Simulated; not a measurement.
## Magnetic state of Eu4Bi2O from several starts

Aim: find out whether Eu4Bi2O carries moments, and which collinear order costs least.

Method: PBEsol with U = 7.8 eV on Eu f; plane-wave spin-polarised DFT, collinear, default PAW files, self-consistent single point.

### Step 1. The starting structure

Symmetry: I4/mmm, No. 139, tetragonal system. Conventional cell: a = 4.934 Å, b = 4.934 Å, c = 17.143 Å, α = 90.00°, β = 90.00°, γ = 90.00°. Eu has 2 O at 2.47 Å nearest. Nearest to Eu lie 1 O at 2.81 Å. Nearest to Bi lie 5 Eu at 3.36 to 3.44 Å. Nearest to O lie 6 Eu at 2.47 to 2.81 Å. Farther neighbours and most contacts between anions are not listed.

### Step 2. Order 1, typed as ferro ++++

The first start has every moment pointing the same way.

Input file input.yaml:

```yaml
crystal:
  lattice:
    - [-2.46710267, 2.46710267, 8.5716841]
    - [2.46710267, -2.46710267, 8.5716841]
    - [2.46710267, 2.46710267, -8.5716841]
  atoms:
    - { symbol: Eu, position: [0.0, 0.5, 0.5], spin: 7.0 }
    - { symbol: Eu, position: [0.5, 0.0, 0.5], spin: 7.0 }
    - { symbol: Eu, position: [0.83585341, 0.83585341, 0.0], spin: 7.0 }
    - { symbol: Eu, position: [0.16414659, 0.16414659, 0.0], spin: 7.0 }
    - { symbol: Bi, position: [0.63973925, 0.63973925, 0.0] }
    - { symbol: Bi, position: [0.36026075, 0.36026075, 0.0] }
    - { symbol: O, position: [0.0, 0.0, 0.0] }
magnetization:
  spin_polarized: true
kpoints:
  mp_grid: { grid: [12, 12, 12] }
hamiltonian:
  xc: pbesol
  hubbard:
    sites: [{ species: Eu, l: f, u_eff: 7.8 }]
    projectors: ortho-atomic
scf:
  occupations: { method: fermi_dirac, width: 0.05 }
  lower_state_search: "off"
checkpoint:
  write: ground.run
  compress: false
  write_wavefunctions: false
  write_every: 100000
output:
  write_density: true
  write_potential: true
  elf: true
  volumetric_format: npy
```

Started as:

```console
> dft run input.yaml --threads 4 --pin off --max-ram 8192MiB --backend cpu --events-out ev --progress --plain --runs-dir out
```

Numbers of over 12 decimals in the logs are rounded to 6 here.

Output:

```text
basis.fft_grid_basis auto: the FFT boxes are laid along the combinations [[1, -1, 0], [0, 1, 0], [1, 0, 1]] of the cell's own vectors, 6.978, 9.255 and 4.934 Å long. The dense box has 48×64×36 points. Along the cell's own vectors, as sized, it would have 64×64×64, 2.37 times as many. Of the 16 symmetry operations that the crystal satisfies within crystal.symmetry.tolerance (time reversal apart; of a slab, those that  [...]
Engine: dft, x86_64-unknown-linux-gnu
Pseudopotentials: kind: paw
Pseudopotential: Eu, paw, valence charge 17, recommended cutoff 420 eV (normal), Eu.paw
Pseudopotential: Bi, paw, valence charge 15, recommended cutoff 420 eV (normal), Bi.paw
Pseudopotential: O, paw, valence charge 6, recommended cutoff 420 eV (normal), O.paw
Functional definition: PBEsol
  exchange = pbesol_x
  correlation = pbesol_c
Crystal: 7 atoms, lattice volume = 208.689 Å³
Basis set: ecut = 420 eV, 4105 PW (Γ), FFT grids on a1−a2, a2, a1+a3
Bands: 80, of which v1, the nominal top of the filled ones, is band 52 counted from 1 (51 counted from 0)
Symmetry: 16 space group operations
Space group: I4/mmm (ITA 139), of the structure as read, at distance tolerance 5.9e-5 Å
Magnetic group: BNS 139.531 (UNI 1191), of the structure as read, at distance tolerance 5.9e-5 Å
k-points: 163 of 1728
Non-local potential: Eu, projectors of the file, l = 0: 3, l = 1: 2, l = 2: 2, l = 3: 3
Non-local potential: Bi, projectors of the file, l = 0: 2, l = 1: 2, l = 2: 2, l = 3: 2
Non-local potential: O, projectors of the file, l = 0: 2, l = 1: 2, l = 2: 1
PAW form: soft (Blöchl's): semilocal exchange-correlation on the pseudo side does not see the compensation charge
PAW frozen core: Eu, regenerated for the run's functional, and the local potential with it (the file was generated under x = pbe(κ = 0.804, μ = 0.219515), c = pbe(β = 0.066725))
PAW frozen core: Bi, regenerated for the run's functional, and the local potential with it (the file was generated under x = pbe(κ = 0.804, μ = 0.219515), c = pbe(β = 0.066725))
PAW frozen core: O, regenerated for the run's functional, and the local potential with it (the file was generated under x = pbe(κ = 0.804, μ = 0.219515), c = pbe(β = 0.066725))
PAW one-centre angular grid: Eu, 590 points (default); XC on 64 Gauss nodes
PAW one-centre angular grid: Bi, 590 points (default); XC on 64 Gauss nodes
PAW one-centre angular grid: O, 110 points (default); XC on 64 Gauss nodes
Initial density: superposition of atomic densities (chi_scale 0.1, normalization cell, long waves kept (reshape's long-wave potential 0.79 eV rms))
Starting moments: Σ|m| = 28 μB on 4 of 7 sites
Initial wavefunctions: pseudopotential atomic-orbital guess
Functional: x = pbesol(κ = 0.804, μ = 0.123457), c = pbesol(β = 0.046)
SCF iter   1: F=—  HF=-59702.215969 eV  |F-HF|=—  |Δ(HF+E_count)|=         —  Δρ=2.81e-1 (↑2.81e-1 ↓2.17e-1)  dr2=1.43e1  dr2_m=1.17e2  M=28.002 μB ∫|m|=29.209 μB  β_m=1.00  ethr=3.10e-3  ⟨swp⟩=6.6  Hψ=108570  notcnv=0  defer=21
preconditioner: auto → Kerker (q_TF=auto, 2.429 Å⁻¹)  [metal: Δε(μ)=0.056 eV  Ē_g=16.706 eV  σ=0.050 eV  W_gap=0.25  n_scr=50 (ndim 8)  ℏωp=25.2 eV  f_vac=0.000  D(μ)=0.08/eV (n_scr^D=0)]
spin=Collinear: Kerker preconditioning applied to the charge; magnetization (m = ρ↑ − ρ↓) channel mixes plain (no charge-response kernel on spin).
SCF iter   2: F=—  HF=-59675.880222 eV  |F-HF|=—  |Δ(HF+E_count)|=    2.63e1  Δρ=4.90e-2 (↑4.90e-2 ↓2.24e-2)  dr2=5.39e0  dr2_m=2.02e0  M=28.000 μB ∫|m|=28.825 μB  β_m=1.00  ethr=3.10e-3  ⟨swp⟩=4.6  Hψ=72204  notcnv=0  defer=2506
preconditioner: auto → Resta (q_TF=auto, 2.429 Å⁻¹)  ε∞=3.3  [insulator: Δε(μ)=0.242 eV  Ē_g=16.674 eV  σ=0.050 eV  W_gap=0.83  n_scr=50 (ndim 8)  ℏωp=25.2 eV  f_vac=0.000  D(μ)=0.01/eV (n_scr^D=0)  ε∞_Penn≈3.3]
spin=Collinear: Resta preconditioning applied to the charge; magnetization (m = ρ↑ − ρ↓) channel mixes plain (no charge-response kernel on spin).
SCF iter   3: F=—  HF=-59685.920174 eV  |F-HF|=—  |Δ(HF+E_count)|=    1.00e1  Δρ=1.24e-2 (↑1.24e-2 ↓7.13e-3)  dr2=1.27e0  dr2_m=4.53e-2  M=28.000 μB ∫|m|=28.693 μB  β_m=1.00  ethr=3.10e-3  ⟨swp⟩=6.2  Hψ=74111  notcnv=0  defer=2786
SCF iter   4: F=—  HF=-59696.565684 eV  |F-HF|=—  |Δ(HF+E_count)|=    1.06e1  Δρ=5.09e-3 (↑5.09e-3 ↓4.81e-3)  dr2=1.23e-1  dr2_m=3.03e-2  M=28.000 μB ∫|m|=28.677 μB  β_m=0.30  ethr=1.22e-3  ⟨swp⟩=6.6  Hψ=69111  notcnv=0  defer=3155
SCF iter   5: F=—  HF=-59703.942783 eV  |F-HF|=—  |Δ(HF+E_count)|=    7.38e0  Δρ=6.16e-3 (↑2.02e-3 ↓6.16e-3)  dr2=6.65e-2  dr2_m=2.67e-2  M=28.000 μB ∫|m|=28.652 μB  β_m=0.30  ethr=1.18e-4  ⟨swp⟩=5.5  Hψ=59642  notcnv=0  defer=2978
Mixer restart at iter 5: flushing history
spin-set hold released at iteration 5 (site moments contracting): the magnetisation degrees of freedom join the quasi-Newton model from the next iteration; the mixer history was flushed
SCF iter   6: F=—  HF=-59706.559088 eV  |F-HF|=—  |Δ(HF+E_count)|=    2.62e0  Δρ=5.90e-3 (↑3.22e-3 ↓5.90e-3)  dr2=2.24e-2  dr2_m=3.83e-2  M=28.000 μB ∫|m|=28.635 μB  β_m=0.61  ethr=6.39e-5  ⟨swp⟩=5.6  Hψ=58902  notcnv=0  defer=3140
SCF iter   7: F=—  HF=-59709.216829 eV  |F-HF|=—  |Δ(HF+E_count)|=    2.66e0  Δρ=2.03e-3 (↑1.70e-3 ↓2.03e-3)  dr2=3.94e-3  dr2_m=5.96e-3  M=28.000 μB ∫|m|=28.622 μB  β_m=0.65  ethr=2.15e-5  ⟨swp⟩=6.2  Hψ=68380  notcnv=0  defer=3136
SCF iter   8: F=—  HF=-59709.228656 eV  |F-HF|=—  |Δ(HF+E_count)|=   1.18e-2  Δρ=1.59e-3 (↑1.59e-3 ↓7.89e-4)  dr2=3.41e-3  dr2_m=2.14e-3  M=28.000 μB ∫|m|=28.621 μB  β_m=0.69  ethr=3.79e-6  ⟨swp⟩=4.8  Hψ=53789  notcnv=0  defer=3072
SCF iter   9: F=—  HF=-59709.228600 eV  |F-HF|=—  |Δ(HF+E_count)|=   5.63e-5  Δρ=4.94e-4 (↑4.94e-4 ↓4.27e-4)  dr2=8.91e-4  dr2_m=1.78e-4  M=28.000 μB ∫|m|=28.628 μB  β_m=0.63  ethr=3.28e-6  ⟨swp⟩=3.7  Hψ=48035  notcnv=0  defer=2915
SCF iter  10: F=—  HF=-59709.228503 eV  |F-HF|=—  |Δ(HF+E_count)|=   9.64e-5  Δρ=1.23e-4 (↑9.61e-5 ↓1.23e-4)  dr2=6.47e-5  dr2_m=5.25e-6  M=28.000 μB ∫|m|=28.628 μB  β_m=0.53  ethr=8.57e-7  ⟨swp⟩=2.5  Hψ=40761  notcnv=0  defer=2889
SCF iter  11: F=—  HF=-59709.228616 eV  |F-HF|=—  |Δ(HF+E_count)|=   1.13e-4  Δρ=4.24e-5 (↑1.99e-5 ↓4.24e-5)  dr2=5.34e-6  dr2_m=8.11e-7  M=28.000 μB ∫|m|=28.629 μB  β_m=0.77  ethr=6.22e-8  ⟨swp⟩=2.2  Hψ=39973  notcnv=0  defer=2886
SCF iter  12: F=—  HF=-59709.228618 eV  |F-HF|=—  |Δ(HF+E_count)|=   1.99e-6  Δρ=1.10e-5 (↑1.10e-5 ↓1.00e-5)  dr2=1.47e-6  dr2_m=8.58e-8  M=28.000 μB ∫|m|=28.629 μB  β_m=0.73  ethr=5.14e-9  ⟨swp⟩=2.2  Hψ=35829  notcnv=0  defer=2882
iter 13 met the thresholds in force, and the SCF goes on: an eigenvalue changes by 0.59 meV, over its tolerance of 0.50 meV (output.eigenvalues, Limitations)
SCF iter  13: F=-59709.228618 eV  HF=-59709.228618 eV  |F-HF|=5.68e-9  |Δ(HF+E_count)|=   1.26e-8  Δρ=2.60e-6 (↑2.37e-6 ↓2.60e-6)  dr2=6.15e-8  dr2_m=4.27e-9  M=28.000 μB ∫|m|=28.630 μB  β_m=0.87  ethr=9.62e-11  ⟨swp⟩=19.4  Hψ=173854  notcnv=0
iter 14 met the thresholds in force, and the SCF goes on: an eigenvalue changes by 1.10 meV, over its tolerance of 0.50 meV (output.eigenvalues, Limitations)
SCF iter  14: F=-59709.228618 eV  HF=-59709.228618 eV  |F-HF|=5.88e-8  |Δ(HF+E_count)|=   3.90e-8  Δρ=3.50e-6 (↑3.50e-6 ↓1.29e-6)  dr2=4.89e-8  dr2_m=4.59e-9  M=28.000 μB ∫|m|=28.630 μB  β_m=1.00  ethr=5.91e-11  ⟨swp⟩=2.9  Hψ=78484  notcnv=0
Mixer restart at iter 14: flushing history
SCF iter  15: F=-59709.228618 eV  HF=-59709.228618 eV  |F-HF|=6.92e-7  |Δ(HF+E_count)|=   1.35e-7  Δρ=8.85e-6 (↑8.85e-6 ↓2.35e-6)  dr2=6.21e-7  dr2_m=2.68e-8  M=28.000 μB ∫|m|=28.630 μB  β_m=1.00  ethr=4.70e-11  ⟨swp⟩=3.0  Hψ=42778  notcnv=0  κ⁻¹=1.0e0(r=1)
SCF iter  16: F=-59709.228618 eV  HF=-59709.228618 eV  |F-HF|=2.89e-8  |Δ(HF+E_count)|=   1.41e-7  Δρ=1.45e-6 (↑1.45e-6 ↓5.68e-7)  dr2=3.22e-8  dr2_m=5.92e-10  M=28.000 μB ∫|m|=28.630 μB  ethr=4.70e-11  ⟨swp⟩=2.7  Hψ=86450  notcnv=0
SCF 1 converged in 16 iterations: F = -59709.228618 eV  dr2 = 3.22e-8
  greatest PAW one-centre occupation: 1.000 electrons in one spin orbital (limit 2), on the Eu atom at site 1 (counted from 0), in its partial waves of l = 0
SCF converged after 16 iterations
an eigenvalue changed by more than its tolerance at an iteration that met the thresholds in force, so the SCF went on 2 times, its first undamped step at iteration 14: the last check found none over its tolerance
Magnetization: 28.0001 μB (66.0000 up, 38.0000 down)
Absolute magnetization: 28.6336 μB (∫|ρ↑−ρ↓|, with the PAW one-centre terms)
Spin contamination: 0.0536 ħ² per cell (⟨S²⟩ above its minimum at these occupations)
Per-site moments (μB) at R_I (Å): [(6.729721, 1.017679851375), (6.729721, 1.017679851375), (6.866481, 1.160785), (6.866481, 1.160785), (-0.091842, 1.386849), (-0.091842, 1.386849), (-0.092300, 1.017679851375)]
Free energy (F): -59709.228618 eV
Harris-Foulkes:  -59709.228618 eV  (|F-HF|=2.89e-8)
Internal energy: -59709.228034 eV  (E = F + TS)
E sigma→0 (E₀):  -59709.228326 eV
Entropy (-TS):   -0.000584 eV (-0.083 meV/atom)
Fermi energy:    10.814462 eV
--- Per-component energies (eV) ---
  E_band       = -254.114006
  E_kinetic    = 2182.753737
  E_local      = -11975.101113  (includes V_loc(G=0)·N_el)
  E_nonlocal   = 3110.014277
  E_hartree    = 4627.535294
  E_xc         = -1071.846586
  E_vxc        = -1185.201982  (∫ρ·V_xc dr)
  E_hubbard    = 0.717437  (on-site DFT+U / exact-exchange correction)
  E_vhub       = -107.322639  (the Hubbard potential's part of the band-sum identity)
  E_paw        = -46342.731495  (= ΣΔE_a)
  E_vpaw       = -1534.330323  (= ΣTr[D̂ρ^β])
  E_aug_tail   = 0.001445  (compensation charges beyond the density's cutoff)
  E_ewald      = -10243.133148
  E_core_change = 2.562117  (= ΣΔE_core)
  E_smearing   = -0.000584  (= −TS)
  E_closure    = 0.000000  (closes the sum)
  Σ components = -59709.228618   (vs F -59709.228618, Δ=0.00e0)
--- Band table (eV; the first three rows and the last of 326) ---
  k-point 0 ↑: bands = [... 48 lower, 8.1889, 8.1889, 8.1992, 8.3167, 8.3167, 8.3248, 8.3892, 8.4018, ... 24 higher]
  k-point 1 ↑: bands = [... 48 lower, 8.1823, 8.1958, 8.2011, 8.3108, 8.3204, 8.3208, 8.3833, 8.3873, ... 24 higher]
  k-point 2 ↑: bands = [... 48 lower, 8.1581, 8.2038, 8.2158, 8.2998, 8.3045, 8.3330, 8.3610, 8.3666, ... 24 higher]
  k-point 162 ↓: bands = [... 48 lower, 14.1200, 15.0734, 15.5028, 15.8827, 15.9641, 16.0775, 16.0775, 17.3756, ... 24 higher]
Occupation matrices written to <dir>
```

Run time: 1.8 min. Hardware: 4 threads of Intel Xeon 6975P-C (Granite Rapids), shared host; peak memory 4.1 GiB.

In the SCF lines HF is the Harris–Foulkes energy and dr2 the Hartree energy of the density residual, in eV; the loop may stop once dr2 is under the threshold and the program's other checks hold. Hψ counts applications of the Hamiltonian.

Site moment by atom:

| atom | site moment (μB) |
| --- | --- |
| Eu1 | 6.73 |
| Eu2 | 6.73 |
| Eu3 | 6.87 |
| Eu4 | 6.87 |
| Bi5 | -0.09 |
| Bi6 | -0.09 |
| O7 | -0.09 |

The run ends ferromagnetic, with moments up to 6.87 μB.

Spin density in the ac plane of the conventional cell at fractional y = 0.000, with atoms of Eu and Bi and O within 0.2 Å of it.

Ten even steps from '0' (0 e/Å³) to '9' (10 e/Å³), each cell a mean:
```
00000045200000
00000000000000
00000000000000
93000000000017
41000000000003
00000000000000
00000000000000
00000000000000
00000000000000
00000000000000
00000000000000
00000169300000
00000045200000
00000000000000
00000000000000
00000000000000
00000000000000
00000000000000
00000000000000
83000000000016
62000000000014
00000000000000
00000000000000
00000169300000
```
Columns run along a (4.9 Å), rows up along c (17.1 Å), edges of the conventional cell, whose origin can differ from the input's. Atoms in or near the plane, at fractional coordinates: Eu at (0.50, 0.00), Eu at (0.50, 0.50), Eu at (0.00, 0.84), Eu at (0.00, 0.16), Bi at (0.00, 0.64), Bi at (0.00, 0.36), O at (0.00, 0.00).

Valence density in the ac plane of the conventional cell at fractional y = 0.000, with atoms of Eu and Bi and O within 0.2 Å of it. It is the smooth field of the valence electrons, not physical close to the nuclei.

Ten steps, logarithmic in the rise over the least value, from '0' (0 e/Å³) to '9' (11 e/Å³), each cell a mean:
```
76324689752257
22101233310112
54210000000235
98631000001479
87520000001368
32100000000123
22110000000112
65421000001356
98631100012478
76421100112356
22112355421122
00114799853100
11114689752111
32211233321223
87421100012367
88531100012478
54321000001245
21100000000111
44200000000134
98520000001479
98520000001468
43200000000124
32111345421123
86424799853357
```
Columns run along a (4.9 Å), rows up along c (17.1 Å), edges of the conventional cell, whose origin can differ from the input's. Atoms in or near the plane, at fractional coordinates: Eu at (0.50, 0.00), Eu at (0.50, 0.50), Eu at (0.00, 0.84), Eu at (0.00, 0.16), Bi at (0.00, 0.64), Bi at (0.00, 0.36), O at (0.00, 0.00).

ELF in the ac plane of the conventional cell at fractional y = 0.000, with atoms of Eu and Bi and O within 0.2 Å of it. It is the smooth field of the valence electrons, not physical close to the nuclei.

Ten even steps from '0' (0.04) to '9' (0.77), each cell a mean:
```
89614876972499
43100244310023
65300001000146
48830011101696
79720001001588
43100000000124
55553100124555
44566411356654
12456522466530
34565210146553
66522466532456
33116964883023
43115976972134
66542244323566
23566311256542
12456522466531
55666311256665
44432100023444
64200000000135
58830011001696
69730011101597
43100000000024
65301466520145
79715964882498
```
Columns run along a (4.9 Å), rows up along c (17.1 Å), edges of the conventional cell, whose origin can differ from the input's. Atoms in or near the plane, at fractional coordinates: Eu at (0.50, 0.00), Eu at (0.50, 0.50), Eu at (0.00, 0.84), Eu at (0.00, 0.16), Bi at (0.00, 0.64), Bi at (0.00, 0.36), O at (0.00, 0.00).

### Step 3. Order 2, typed as antiferro +−+−

Now an order with opposed moments, at the same cutoff and smearing.

input.yaml, the sections that differ from step 2:

```yaml
crystal:
  lattice:
    - [-2.46710267, 2.46710267, 8.5716841]
    - [2.46710267, -2.46710267, 8.5716841]
    - [2.46710267, 2.46710267, -8.5716841]
  atoms:
    - { symbol: Eu, position: [0.0, 0.5, 0.5], spin: 7.0 }
    - { symbol: Eu, position: [0.5, 0.0, 0.5], spin: -7.0 }
    - { symbol: Eu, position: [0.83585341, 0.83585341, 0.0], spin: 7.0 }
    - { symbol: Eu, position: [0.16414659, 0.16414659, 0.0], spin: -7.0 }
    - { symbol: Bi, position: [0.63973925, 0.63973925, 0.0] }
    - { symbol: Bi, position: [0.36026075, 0.36026075, 0.0] }
    - { symbol: O, position: [0.0, 0.0, 0.0] }
# magnetization, kpoints, hamiltonian, scf, checkpoint: as in step 2
# output: removed
```

Output:

```text
[...]
Crystal: 7 atoms, lattice volume = 208.689 Å³
Basis set: ecut = 420 eV, 4105 PW (Γ), FFT grids on a1+a3, a2+a3, a3
Bands: 80, of which v1, the nominal top of the filled ones, is band 52 counted from 1 (51 counted from 0)
Symmetry: 4 space group operations
[...]
k-points: 280 of 1728 (time reversal used)
[...]
Starting moments: Σ|m| = 28 μB on 4 of 7 sites
Starting magnetic order: altermagnet, d-wave, planar spin-momentum locking; spin-degenerate planes through Γ normal to [1 -1 0], [1 1 2] of the run's lattice
[...]
SCF iter   1: F=—  HF=-59702.799716 eV  |F-HF|=—  |Δ(HF+E_count)|=         —  Δρ=2.51e-1 (↑2.51e-1 ↓2.51e-1)  dr2=1.45e1  dr2_m=1.18e2  M=-0.000 μB ∫|m|=28.836 μB  β_m=1.00  ethr=3.10e-3  ⟨swp⟩=6.0  Hψ=185425  notcnv=0  defer=2026
[...]
SCF iter  13: F=-59709.197314 eV  HF=-59709.197314 eV  |F-HF|=6.21e-9  |Δ(HF+E_count)|=   5.17e-8  Δρ=1.98e-6 (↑1.98e-6 ↓1.98e-6)  dr2=3.98e-8  dr2_m=1.89e-9  M=-0.000 μB ∫|m|=28.327 μB  ethr=9.62e-11  ⟨swp⟩=26.1  Hψ=368079  notcnv=0
SCF 1 converged in 13 iterations: F = -59709.197314 eV  dr2 = 3.98e-8
[...]
SCF converged after 13 iterations
Magnetization: -0.0000 μB (52.0000 up, 52.0000 down)
Absolute magnetization: 28.3305 μB (∫|ρ↑−ρ↓|, with the PAW one-centre terms)
[...]
Per-site moments (μB) at R_I (Å): [(6.726033, 1.017679851375), (-6.726033, 1.017679851375), (6.869399, 1.160785), (-6.869399, 1.160785), (0.027372, 1.386849), (-0.027372, 1.386849), (6.55401874533209e-10, 1.017679851375)]
Free energy (F): -59709.197314 eV
[...]
Internal energy: -59709.197091 eV  (E = F + TS)
E sigma→0 (E₀):  -59709.197202 eV
Entropy (-TS):   -0.000223 eV (-0.032 meV/atom)
Fermi energy:    10.825316 eV
[...]
Occupation matrices written to <dir>
```

Wall time 2.6 min (4 threads); peak memory 7.1 GiB.

Site moment by atom:

```csv
atom,site moment (μB)
Eu1,6.73
Eu2,-6.73
Eu3,6.87
Eu4,-6.87
Bi5,0.03
Bi6,-0.03
O7,0.00
```

The run ends antiferromagnetic, with moments up to 6.87 μB, 4.47 meV an atom above the first run in free energy.

[end of part 1 of 2]

[Logs and program files are shortened in this print: banners, set-up blocks, solver, clock and traceback lines can be left out without a mark of their own.]

[Logs are printed without paths, hosts, clocks, repeated set-up lines and the standing remarks that a program may print on its own settings, such as how far it seeks lower states.]

[Hosts, paths, dates, database ids (printed as entryN), source tags and the programs' standing remarks are cut or masked in the printed files.]

[Where a cell is said to come from a database of computed structures, the database is the Materials Project.]
